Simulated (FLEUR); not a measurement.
# Magnetic state of GdTe from several starts, part 2 of 2

A self-consistent run ends on one state, which hangs on the start. Several orders of GdTe are started in FLEUR and their energies compared.

FLEUR MaX-R8.1; LDA (VWN) with U = 4.02 eV, J = 0.7 eV on Gd f; all-electron FLAPW, Dirac cores, scalar-relativistic bands.

So far, largest spin moment in the muffin-tin sphere (μB): step 2 (start 1: ferro +) 7.06.

## 3. Start 2: antiferro q=(0,0,1/2) +-

Another pattern of signs weighs the neighbour shells otherwise.

The cell is doubled to 4 atoms to hold this order. The mesh is halved along the doubled vector, so that both cells sample the same points. The k list default-1 (kpts.xml, not shown) is a Γ-centred 6×6×3 mesh.

Input file inp.xml:

```
<?xml version="1.0" encoding="UTF-8" standalone="no"?>
<fleurInput fleurInputVersion="0.39">
   <comment>
      GdTe
   </comment>
   <calculationSetup>
      <cutoffs Kmax="3.6" Gmax="10.8" GmaxXC="10.8" numbands="0"/>
      <scfLoop itmax="130" minDistance="0.0001" maxIterBroyd="15" imix="Anderson" alpha="0.05" precondParam="0.0" spinf="2.0" sdNocoIR="T"/>
      <coreElectrons ctail="T" frcor="F" kcrel="0" coretail_lmax="0"/>
      <xcFunctional name="vwn" relativisticCorrections="F"/>
      <magnetism jspins="2"/>
      <soc l_soc="F" theta="0.0" phi="0.0" spav="F"/>
      <expertModes spex="0" secvar="F"/>
      <geometryOptimization l_f="F" forcealpha="1.0" forcemix="BFGS" epsdisp="0.00001" epsforce="0.00001"/>
      <ldaU l_linMix="F" mixParam="0.05" spinf="1.0"/>
   </calculationSetup>
   <cell>
      <bzIntegration valenceElectrons="68.0" mode="hist" fermiSmearingEnergy="0.00293995">
         <kPointListSelection listName="default-1"/>
         <xi:include xmlns:xi="http://www.w3.org/2001/XInclude" href="kpts.xml"> </xi:include>
      </bzIntegration>
      <xi:include xmlns:xi="http://www.w3.org/2001/XInclude" href="sym.xml"> </xi:include>
      <bulkLattice scale="1.0">
         <bravaisMatrix>
            <row-1>    0.0000000000000000     5.8825827481224611     5.8825827481224611</row-1>
            <row-2>    5.8825827481224611     0.0000000000000000     5.8825827481224611</row-2>
            <row-3>   11.7651654962449221    11.7651654962449221     0.0000000000000000</row-3>
         </bravaisMatrix>
      </bulkLattice>
   </cell>
   <atomSpecies>
      <species name="Gadolinium7.000" element="Gd" atomicNumber="64">
         <mtSphere radius="2.8" gridPoints="925" logIncrement="0.014"/>
         <atomicCutoffs lmax="10" lnonsphr="8"/>
         <electronConfig flipSpins="F">
            <coreConfig>(1s1/2) (2s1/2) (2p1/2) (2p3/2) (3s1/2) (3p1/2) (3p3/2) (4s1/2) (3d3/2) (3d5/2) (4p1/2) (4p3/2) (4d3/2) (4d5/2)</coreConfig>
            <valenceConfig>(5s1/2) (5p1/2) (5p3/2) (6s1/2) (4f5/2) (4f7/2) (5d3/2) (5d5/2)</valenceConfig>
            <stateOccupation state="(4f5/2)" spinUp="2.5" spinDown="0.5"/>
            <stateOccupation state="(4f7/2)" spinUp="4.0" spinDown="0.0"/>
            <stateOccupation state="(5d3/2)" spinUp="0.4" spinDown="0.0"/>
            <stateOccupation state="(5d5/2)" spinUp="0.6" spinDown="0.0"/>
         </electronConfig>
         <energyParameters s="6" p="6" d="5" f="4"/>
         <ldaU l="3" U="4.02" J="0.7" l_amf="F"/>
         <lo type="SCLO" l="0" n="5" eDeriv="0"/>
         <lo type="SCLO" l="1" n="5" eDeriv="0"/>
      </species>
      <species name="Gadolinium-7.000" element="Gd" atomicNumber="64">
         <mtSphere radius="2.8" gridPoints="925" logIncrement="0.014"/>
         <atomicCutoffs lmax="10" lnonsphr="8"/>
         <electronConfig flipSpins="F">
            <coreConfig>(1s1/2) (2s1/2) (2p1/2) (2p3/2) (3s1/2) (3p1/2) (3p3/2) (4s1/2) (3d3/2) (3d5/2) (4p1/2) (4p3/2) (4d3/2) (4d5/2)</coreConfig>
            <valenceConfig>(5s1/2) (5p1/2) (5p3/2) (6s1/2) (4f5/2) (4f7/2) (5d3/2) (5d5/2)</valenceConfig>
            <stateOccupation state="(4f5/2)" spinUp="0.5" spinDown="2.5"/>
            <stateOccupation state="(4f7/2)" spinUp="0.0" spinDown="4.0"/>
            <stateOccupation state="(5d3/2)" spinUp="0.0" spinDown="0.4"/>
            <stateOccupation state="(5d5/2)" spinUp="0.0" spinDown="0.6"/>
         </electronConfig>
         <energyParameters s="6" p="6" d="5" f="4"/>
         <ldaU l="3" U="4.02" J="0.7" l_amf="F"/>
         <lo type="SCLO" l="0" n="5" eDeriv="0"/>
         <lo type="SCLO" l="1" n="5" eDeriv="0"/>
      </species>
      <species name="Tellurium (Te)" element="Te" atomicNumber="52">
         <mtSphere radius="2.8" gridPoints="925" logIncrement="0.014"/>
         <atomicCutoffs lmax="10" lnonsphr="8"/>
         <electronConfig flipSpins="F">
            <coreConfig>(1s1/2) (2s1/2) (2p1/2) (2p3/2) (3s1/2) (3p1/2) (3p3/2) (4s1/2) (3d3/2) (3d5/2) (4p1/2) (4p3/2)</coreConfig>
            <valenceConfig>(5s1/2) (4d3/2) (4d5/2) (5p1/2) (5p3/2)</valenceConfig>
            <stateOccupation state="(5p1/2)" spinUp="0.666667" spinDown="0.666667"/>
            <stateOccupation state="(5p3/2)" spinUp="1.333333" spinDown="1.333333"/>
         </electronConfig>
         <energyParameters s="5" p="5" d="5" f="4"/>
         <lo type="SCLO" l="2" n="4" eDeriv="0"/>
      </species>
   </atomSpecies>
   <atomGroups>
      <atomGroup species="Gadolinium7.000">
         <relPos label="                   1">.0000000000 .0000000000 .0000000000</relPos>
         <force calculate="T" relaxXYZ="TTT"/>
      </atomGroup>
      <atomGroup species="Gadolinium-7.000">
         <relPos label="                   2">.0000000000 .0000000000 1.000/2.000</relPos>
         <force calculate="T" relaxXYZ="TTT"/>
      </atomGroup>
      <atomGroup species="Tellurium (Te)">
         <relPos label="                   3">1.000/2.000 1.000/2.000 1.000/4.000</relPos>
         <relPos label="                   4">1.000/2.000 1.000/2.000 -1.000/4.000</relPos>
         <force calculate="T" relaxXYZ="TTT"/>
      </atomGroup>
   </atomGroups>
   <output dos="F" band="F" slice="F">
      <bandDOS minEnergy="-.5*Htr" maxEnergy="0.5*Htr" sigma="0.015" storeEVData="T"/>
      <plotting iplot="0" polar="F">
         <plot TwoD="T" vec1="  1.0  0.0  0.0" vec2="  0.0  1.0  0.0" vec3="  0.0  0.0  1.0" zero="  0.0  0.0  0.0" file="plot"/>
      </plotting>
      <moessbauerParams electricFieldGradient="F" isomerShift="F" coreHyperfine="F" valenceHyperfine="F"/>
   </output>
</fleurInput>
```

Input file crystal.txt:

```
GdTe
&input film=F cartesian=F /
0.00000000000  3.11292873160  3.11292873160
3.11292873160  0.00000000000  3.11292873160
6.22585746320  6.22585746320  0.00000000000
1.8897261246
1.0 1.0 1.0

4
64 0.00000000000  0.00000000000  0.00000000000 : 7.000
64 0.00000000000  0.00000000000  0.50000000000 : -7.000
52 0.50000000000  0.50000000000  0.25000000000
52 0.50000000000  0.50000000000  0.75000000000

&kpt div1=6 div2=6 div3=3 gamma=T /
```

Command:

```console
$ OMP_NUM_THREADS=1 inpgen -f crystal.txt > inpgen.log  # inp.xml is then edited as shown
$ OMP_NUM_THREADS=1 mpirun -n 4 fleur_MPI > fleur.log
```

Log:

```text
[banner, memory and clock lines left out]
Welcome to FLEUR        (www.flapw.de)
      MaX-Release 8.1          (www.max-centre.eu)

 ========== k-point set info ==========
 Selected k-point list: default-1
 k-point list type: mesh
 0 x 0 x 0
 Number of k points: 36

 ------------Calculation Setup---------------------------
 Number of PE/node        :            4
 Number of OMP-threads    :            1
 k-points in parallel     :            4
 pe's per k-point         :            1
 No of k-point loops      :            9
 Eigenvalue solver        :       lapack
 Number of basis functions:          703
 Approximate size of matrices (H+S) per k-point:         0.007 GB
 Iteration:     1   Distance:      17.96646857 me/bohr^3
 Iteration:     2   Distance:      17.17879277 me/bohr^3
 Iteration:     3   Distance:       2.09303230 me/bohr^3
 Iteration:     4   Distance:       1.59645049 me/bohr^3
 Iteration:     5   Distance:       0.63081328 me/bohr^3
 Iteration:     6   Distance:       0.45164317 me/bohr^3
 Iteration:     7   Distance:       0.42050589 me/bohr^3
 Iteration:     8   Distance:       0.18224956 me/bohr^3
 Iteration:     9   Distance:       0.09318121 me/bohr^3
 Iteration:    10   Distance:       0.04344386 me/bohr^3
 Iteration:    11   Distance:       0.00723162 me/bohr^3
 Iteration:    12   Distance:       0.00559827 me/bohr^3
 Iteration:    13   Distance:       0.00329760 me/bohr^3
 Iteration:    14   Distance:       0.00243650 me/bohr^3
 Iteration:    15   Distance:       0.00108368 me/bohr^3
 Iteration:    16   Distance:       0.00101124 me/bohr^3
 Iteration:    17   Distance:       0.00067547 me/bohr^3
 Iteration:    18   Distance:       0.00041792 me/bohr^3
 Iteration:    19   Distance:       0.00010410 me/bohr^3
 Iteration:    20   Distance:       0.00003882 me/bohr^3

 ********************************************************************
 Run finished successfully
 Stop message:
   all done
 ********************************************************************

--- out.xml (last complete iteration) ---
<iteration numberForCurrentRun="   20" overallNumber="   20">
         [... left out ...]
         <bandgap value="0.0000000000" units="eV"/>
         <sumValenceSingleParticleEnergies value="-29.5477017375" units="Htr"/>
         <FermiEnergy value="0.3245329296" units="Htr"/>
         <valenceDensity>
            <mtCharges spin="1">
               <mtCharge atomType="1" total="11.5713284" s="1.0680543" p="2.9815613" d="0.5489067" f="6.9702611"/>
               <mtCharge atomType="2" total="4.4443629" s="1.0559209" p="2.9552183" d="0.3291806" f="0.1014931"/>
               <mtCharge atomType="3" total="7.3717852" s="0.8117966" p="1.5133096" d="5.0382285" f="0.0065808"/>
            </mtCharges>
            <mtCharges spin="2">
               <mtCharge atomType="1" total="4.4443618" s="1.0559209" p="2.9552183" d="0.3291802" f="0.1014924"/>
               <mtCharge atomType="2" total="11.5713293" s="1.0680543" p="2.9815613" d="0.5489076" f="6.9702611"/>
               <mtCharge atomType="3" total="7.3717852" s="0.8117966" p="1.5133096" d="5.0382285" f="0.0065808"/>
            </mtCharges>
            <spinDependentCharge spin="1" total="34.0000000" interstitial="3.2407384" mtSpheres="30.7592616"/>
            <spinDependentCharge spin="2" total="34.0000000" interstitial="3.2407385" mtSpheres="30.7592615"/>
            <totalCharge value="68.0000000000"/>
         </valenceDensity>
         [... left out ...]
         <magneticMomentsInMTSpheres units="muBohr">
            <globalMagMoment atomType="1" vec="0.00000   0.00000   7.12697"/>
            <localMagMoment atomType="1" vec="0.00000   0.00000   7.12697"/>
            <globalMagMoment atomType="2" vec="0.00000   0.00000  -7.12697"/>
            <localMagMoment atomType="2" vec="0.00000   0.00000  -7.12697"/>
            <globalMagMoment atomType="3" vec="0.00000   0.00000   0.00000"/>
            <localMagMoment atomType="3" vec="0.00000   0.00000   0.00000"/>
         </magneticMomentsInMTSpheres>
         [... left out ...]
         <totalEnergy value="   -36128.8872627842" units="Htr">
            <sumOfEigenvalues value="   -22121.1673695955">
               <coreElectrons value="-22091.6196678579"/>
               <valenceElectrons value="-29.5477017375"/>
            </sumOfEigenvalues>
            <densityCoulombPotentialIntegral value="-59965.5036769251"/>
            <densityEffectivePotentialIntegral value="-61062.3729740727"/>
            <chargeDenXCDenIntegral value="-826.7941006365"/>
            <FockExchangeEnergyValence value="0.0000000000"/>
            <FockExchangeEnergyCore value="0.0000000000"/>
         [... left out ...]
            <dftUCorrection value="-0.8470257187"/>
            <tkbTimesEntropy value="0.0016698001"/>
            <freeEnergy value="-36128.8889325843"/>
            <extrapolationTo0K value="-36128.8880976842"/>
         </totalEnergy>
         [... left out ...]
         <ldaUDensityMatrixConvergence>
            <distance spin="1" distance="0.000001"/>
            <distance spin="2" distance="0.000002"/>
         </ldaUDensityMatrixConvergence>
         <densityConvergence units="me/bohr^3">
            <chargeDensity spin="1" distance="0.0000189466"/>
            <chargeDensity spin="2" distance="0.0000223083"/>
            <overallChargeDensity distance="0.0000388182"/>
            <spinDensity distance="0.0000143670"/>
         </densityConvergence>
      </iteration>
```

The job ended after 98 s (4 MPI ranks of Arm Neoverse V2, shared host; peak memory 0.52 GiB).

Spin moment in the muffin-tin sphere by atom:

| atom | spin moment in the muffin-tin sphere (μB) |
| --- | --- |
| Gd1 | 7.13 |
| Gd2 | -7.13 |
| Te3 | 0.00 |
| Te4 | 0.00 |

This step gave:

```yaml
free_energy: -983117.1514 eV
program_s_band_gap_on_this_mesh_in_a_metal_only_a_level_spacing: 0 eV
magnetization: 0 μB
final_state: antiferromagnetic
```

It lies 29.5 meV a seeded atom under the first start, and its largest moment is 7.13 μB against 7.06 μB.

## 4. Order 3, typed as antiferro q=(0,1/2,1/2) +-

An opposed order shows whether neighbours prefer unlike signs.

This order needs a doubled cell of 4 atoms. The mesh is halved along the doubled vector, so that both cells sample the same points. The k list default-1 (kpts.xml, not shown) is a Γ-centred 6×3×6 mesh.

inp.xml, as its differences from that of step 3:

```diff
@@ -25,4 +25,4 @@
             <row-1>    0.0000000000000000     5.8825827481224611     5.8825827481224611</row-1>
-            <row-2>    5.8825827481224611     0.0000000000000000     5.8825827481224611</row-2>
-            <row-3>   11.7651654962449221    11.7651654962449221     0.0000000000000000</row-3>
+            <row-2>   11.7651654962449221     0.0000000000000000    11.7651654962449221</row-2>
+            <row-3>   11.7651654962449221     5.8825827481224611     5.8825827481224611</row-3>
          </bravaisMatrix>
@@ -82,3 +82,3 @@
       <atomGroup species="Gadolinium-7.000">
-         <relPos label="                   2">.0000000000 .0000000000 1.000/2.000</relPos>
+         <relPos label="                   2">.0000000000 1.000/2.000 .0000000000</relPos>
          <force calculate="T" relaxXYZ="TTT"/>
@@ -86,4 +86,7 @@
       <atomGroup species="Tellurium (Te)">
-         <relPos label="                   3">1.000/2.000 1.000/2.000 1.000/4.000</relPos>
-         <relPos label="                   4">1.000/2.000 1.000/2.000 -1.000/4.000</relPos>
+         <relPos label="                   3">1.000/2.000 .0000000000 1.000/2.000</relPos>
+         <force calculate="T" relaxXYZ="TTT"/>
+      </atomGroup>
+      <atomGroup species="Tellurium (Te)">
+         <relPos label="                   4">1.000/2.000 1.000/2.000 1.000/2.000</relPos>
          <force calculate="T" relaxXYZ="TTT"/>
```

Input file crystal.txt:

```
GdTe
&input film=F cartesian=F /
0.00000000000  3.11292873160  3.11292873160
6.22585746320  0.00000000000  6.22585746320
6.22585746320  3.11292873160  3.11292873160
1.8897261246
1.0 1.0 1.0

4
64 0.00000000000  0.00000000000  0.00000000000 : 7.000
64 0.00000000000  0.50000000000  0.00000000000 : -7.000
52 0.50000000000  0.00000000000  0.50000000000
52 0.50000000000  0.50000000000  0.50000000000

&kpt div1=6 div2=3 div3=6 gamma=T /
```

Log:

```text
[banner, memory and clock lines left out]
Welcome to FLEUR        (www.flapw.de)
      MaX-Release 8.1          (www.max-centre.eu)

 ========== k-point set info ==========
 Selected k-point list: default-1
 k-point list type: mesh
 0 x 0 x 0
 Number of k points: 36

 [... set-up left out ...]
 Iteration:     1   Distance:      17.69237996 me/bohr^3
 Iteration:     2   Distance:      16.95365810 me/bohr^3
 Iteration:     3   Distance:       2.95013905 me/bohr^3
 Iteration:     4   Distance:       1.87608864 me/bohr^3
 Iteration:     5   Distance:       0.76098404 me/bohr^3
[...]
[... left out ...]
            <freeEnergy value="-36128.8872289534"/>
            <extrapolationTo0K value="-36128.8862457190"/>
         </totalEnergy>
         [... left out ...]
         <ldaUDensityMatrixConvergence>
            <distance spin="1" distance="0.000003"/>
            <distance spin="2" distance="0.000003"/>
         </ldaUDensityMatrixConvergence>
         <densityConvergence units="me/bohr^3">
            <chargeDensity spin="1" distance="0.0000477361"/>
            <chargeDensity spin="2" distance="0.0000477336"/>
            <overallChargeDensity distance="0.0000878422"/>
            <spinDensity distance="0.0000373927"/>
         </densityConvergence>
      </iteration>
```

It took 1.9 min on 4 MPI ranks; peak memory 0.49 GiB.

Spin moment in the muffin-tin sphere by atom:

| atom | spin moment in the muffin-tin sphere (μB) |
| --- | --- |
| Gd1 | 7.06 |
| Gd2 | -7.06 |
| Te3 | 0.01 |
| Te4 | -0.01 |

Read from the output:

```
free energy   : -983117.1050 eV
magnetization : 0 μB
final state   : antiferromagnetic
```

It lies 6.33 meV a seeded atom under the first start, and its largest moment is 7.06 μB against 7.06 μB.

## 5. Ranking

Free energies are divided by the number of seeded atoms, so that cells of unlike size compare. Wavevectors q in the names are fractions of the primitive cell's reciprocal vectors.

Orders:

| start | final state | typed order kept | energy over the lowest (meV a seeded atom) | largest sphere moment (μB) | net moment (μB a primitive cell) | mesh matched | CPU time (s) |
| --- | --- | --- | --- | --- | --- | --- | --- |
| ferro + | ferromagnetic | yes | 29.51 | 7.059 | 7.125 | yes | 45.38 |
| antiferro q=(0,0,1/2) +- | antiferromagnetic | yes | 0 | 7.127 | 0 | yes | 390.8 |
| antiferro q=(0,1/2,1/2) +- | antiferromagnetic | yes | 23.18 | 7.059 | 0 | yes | 444.5 |

## 6. Outcome

```yaml
lowest_state_found: antiferromagnetic (typed antiferro q=(0,0,1/2) +-)
largest_site_spin_moment: 7.13 μB
next_finished_state: antiferromagnetic, 23.2 meV a seeded atom higher
```

What this shows: The lowest state found is antiferromagnetic, reached from the start antiferro q=(0,0,1/2) +-, with moments up to 7.13 μB. The next finished state costs 23 meV a seeded atom. Only 3 starts were tried; other patterns of signs, canted and longer-period orders were not. The f shell is half filled, so the spin-only picture is fair.

[Logs and program files are shortened in this print: banners, set-up blocks, solver, clock and traceback lines can be left out without a mark of their own.]

[Logs are printed without paths, hosts, clocks, repeated set-up lines and the standing remarks that a program may print on its own settings, such as how far it seeks lower states.]

[Hosts, paths, dates, database ids (printed as entryN), source tags and the programs' standing remarks are cut or masked in the printed files.]

[Where a cell is said to come from a database of computed structures, the database is the Materials Project.]
